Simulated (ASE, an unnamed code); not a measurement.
**A script that builds ScS/YS superlattice along [001] (96 atoms)**

The cell is an input for a DFT calculation. Recipe: rock-salt lattice with in-plane constant 5.166 Å; 1 period of ScS and 5 of YS along [001], 2 x 2 in-plane cells; the two parts stretched along z by 1.0 and 1.1084; Sc and Y allowed to swap sites within 2.0 Å of one interface; not relaxed, displaced by a Gaussian of 0.02 Å.

The database entry behind the starting cell differs from later determinations by our own check (about 0.5 % short, Sc-poor sample), so it need not match the best structure at ambient conditions.

Q: How is this cell built with ASE?

build.py (ASE 3.29.0):

```python
import numpy as np
from ase.build import bulk, make_supercell

u = bulk('ScS', 'rocksalt', a=5.166)
atoms = make_supercell(u, [[0, 0, 2], [2, -2, 0], [6, 6, -6]])
atoms.set_cell(atoms.cell.cellpar(), scale_atoms=True)  # standard orientation
swap = {'Sc': 'Y'}
z = (atoms.get_scaled_positions()[:, 2] + 1e-4) % 1
for a in atoms:
    if z[a.index] >= 0.16667: a.symbol, a.tag = swap.get(a.symbol, a.symbol), 1
zA, zB = 1, 1.1084  # stretch of the two parts along z
z = z - 1e-4; c = atoms.cell[2, 2]; x = 0.16667
atoms.positions[:, 2] = c * np.where(z < x, z * zA, x * zA + (z - x) * zB)
atoms.cell[2, 2] = c * (x * zA + (1 - x) * zB)
rng = np.random.default_rng(30158)
near = [a.index for a in atoms if abs(z[a.index] - x) * c < 2 and a.symbol in ['Sc', 'Y']]
atoms.numbers[near] = atoms.numbers[rng.permutation(near)]  # intermix one interface
atoms.rattle(0.02, seed=30158)
atoms.wrap()
atoms.write('structure.xyz')
print(atoms.get_chemical_formula(), len(atoms), 'atoms; cell', atoms.cell.cellpar().round(3))
```

```console
$ python build.py
S48Sc8Y40 96 atoms; cell [ 7.306  7.306 33.796 90.    90.    90.   ]
```

The cell holds 96 atoms: 8 Sc, 48 S and 40 Y. Cell: a = 7.306 Å, b = 7.306 Å, c = 33.796 Å, α = 90.0°, β = 90.0°, γ = 90.0°. It derives from ScS and YS. Regions: ScS, 16 atoms (8 Sc and 8 S); YS, 80 atoms (40 Y and 40 S).

```xyz
96
Lattice="7.3058 0.0000 0.0000 0.0000 7.3058 0.0000 0.0000 0.0000 33.7960" Properties=species:S:1:pos:R:3 pbc="T T T"
Sc    7.2788    0.0056   33.7926
S     1.8019    5.4416   33.7946
Sc    3.6642    7.2925   33.7801
S     5.4769    5.4756    0.0264
Sc    0.0010    3.6384   33.7936
S     1.8096    1.8452    0.0196
Sc    3.6470    3.6639    0.0145
S     5.4258    1.8154   33.7737
Sc    1.8387    1.8605    2.5607
S     3.6612    7.3021    2.5861
Sc    5.4796    1.8319    2.6243
S     0.0021    0.0074    2.5594
Y     7.2985    7.2582    5.1802
S     1.8199    5.4927    5.1346
Y     3.6751    0.0165    5.1596
S     5.4355    5.4968    5.1667
Sc    1.8209    5.4754    2.5905
S     3.6682    3.6703    2.5898
Sc    5.4953    5.4933    2.5749
S     0.0152    3.6418    2.5878
Y     7.2993    3.6371    5.1552
S     1.8044    1.8181    5.1789
Y     3.6568    3.6493    5.1512
S     5.4924    1.8577    5.1451
Y     1.8080    1.8070    7.9772
S     3.6398    0.0028    8.0401
Y     5.4487    1.8241    8.0330
S     0.0200    7.2959    8.0837
Y     7.2813    7.2887   10.8701
S     1.8354    5.4800   10.8330
Y     3.6471    0.0287   10.8874
S     5.5202    5.4629   10.8816
Y     1.8193    5.4993    8.0012
S     3.6455    3.6425    8.0367
Y     5.4607    5.4670    8.0215
S     7.2938    3.6588    7.9775
Y     7.2781    3.6473   10.8951
S     1.8388    1.8299   10.9181
Y     3.6770    3.6458   10.9127
S     5.4737    1.8246   10.8691
Y     1.8319    1.8408   13.7725
S     3.6478    7.2898   13.7337
Y     5.4781    1.8370   13.7607
S     7.2684    0.0085   13.7367
Y     0.0069    0.0230   16.5921
S     1.7925    5.4640   16.6141
Y     3.6662    7.2860   16.6435
S     5.4935    5.4829   16.6269
Y     1.8051    5.4826   13.7610
S     3.6512    3.6478   13.7553
Y     5.4866    5.5247   13.7546
S     7.2916    3.6547   13.7340
Y     7.2878    3.6378   16.6212
S     1.8297    1.8335   16.6249
Y     3.6419    3.6485   16.6192
S     5.4766    1.8287   16.6165
Y     1.8107    1.8548   19.4597
S     3.6675    7.2919   19.5111
Y     5.4797    1.8365   19.5067
S     0.0034    7.3050   19.4884
Y     0.0161    0.0194   22.3033
S     1.8472    5.5048   22.3310
Y     3.6561    7.3014   22.3591
S     5.4569    5.4833   22.3432
Y     1.8254    5.4494   19.4783
S     3.6448    3.6217   19.4232
Y     5.4783    5.4751   19.4408
S     0.0002    3.6599   19.4746
Y     7.2813    3.5934   22.3807
S     1.8140    1.8579   22.3564
Y     3.6409    3.6799   22.3141
S     5.4890    1.8255   22.3652
Y     1.8249    1.7934   25.2365
S     3.6178    7.3020   25.1837
Y     5.5285    1.8253   25.2250
S     7.2469    0.0069   25.2074
Y     0.0354    7.2963   28.0594
S     1.7770    5.5263   28.0767
Y     3.6249    0.0177   28.0753
S     5.4507    5.5051   28.0665
Y     1.8147    5.4763   25.2057
S     3.6224    3.6475   25.2081
Y     5.4934    5.4492   25.1993
S     0.0155    3.6365   25.1891
Y     0.0476    3.6473   28.0882
S     1.7987    1.8305   28.0588
Y     3.6330    3.6650   28.0331
S     5.4860    1.8198   28.0463
Y     1.8138    1.8211   30.9345
S     3.6250    7.3039   30.9189
Y     5.4580    1.8210   30.9338
S     0.0018    0.0169   30.9176
Y     1.8005    5.4534   30.9290
S     3.6447    3.6233   30.9142
Y     5.4901    5.4458   30.9382
S     7.2881    3.6466   30.9422
```

Bonds by pair of elements; cutoffs follow the first minimum of g(r), held within bounds set by covalent radii, and pairs that aren't listed don't count as bonded (cutoffs were set anew for this text, so counts can differ from the run's own analysis):

| pair A-B | cutoff (Å) | bonds | mean length (Å) | spread (Å) | shortest (Å) | B about A | A about B |
| --- | --- | --- | --- | --- | --- | --- | --- |
| S-Y | 3.45 | 240 | 2.67 | 0.134 | 2.48 | 5 | 6 |
| S-Sc | 3.22 | 48 | 2.61 | 0.084 | 2.52 | 1 | 6 |

How many atoms have how many bonded neighbours:

| element | mean | 6 |
| --- | --- | --- |
| S | 6 | 48 |
| Sc | 6 | 8 |
| Y | 6 | 40 |

Run times and hardware (Y5ScS6, 96 atoms), on shared hosts:

| program | run | level | k-mesh | cutoff | hardware | wall time |
| --- | --- | --- | --- | --- | --- | --- |
| ASE | building the cell | – | – | – | 1 thread of Intel Xeon at 2.80GHz (Skylake/Cascade Lake) | 0.64 s |
| unnamed code | SCF and DOS | PBE | 2×2×1 | 420 eV | 4 threads of Arm Neoverse V2 | 3.6 min |

[Logs are printed without paths, hosts, clocks, repeated set-up lines and the standing remarks that a program may print on its own settings, such as how far it seeks lower states.]

[Hosts, paths, dates, database ids (printed as entryN), source tags and the programs' standing remarks are cut or masked in the printed files.]
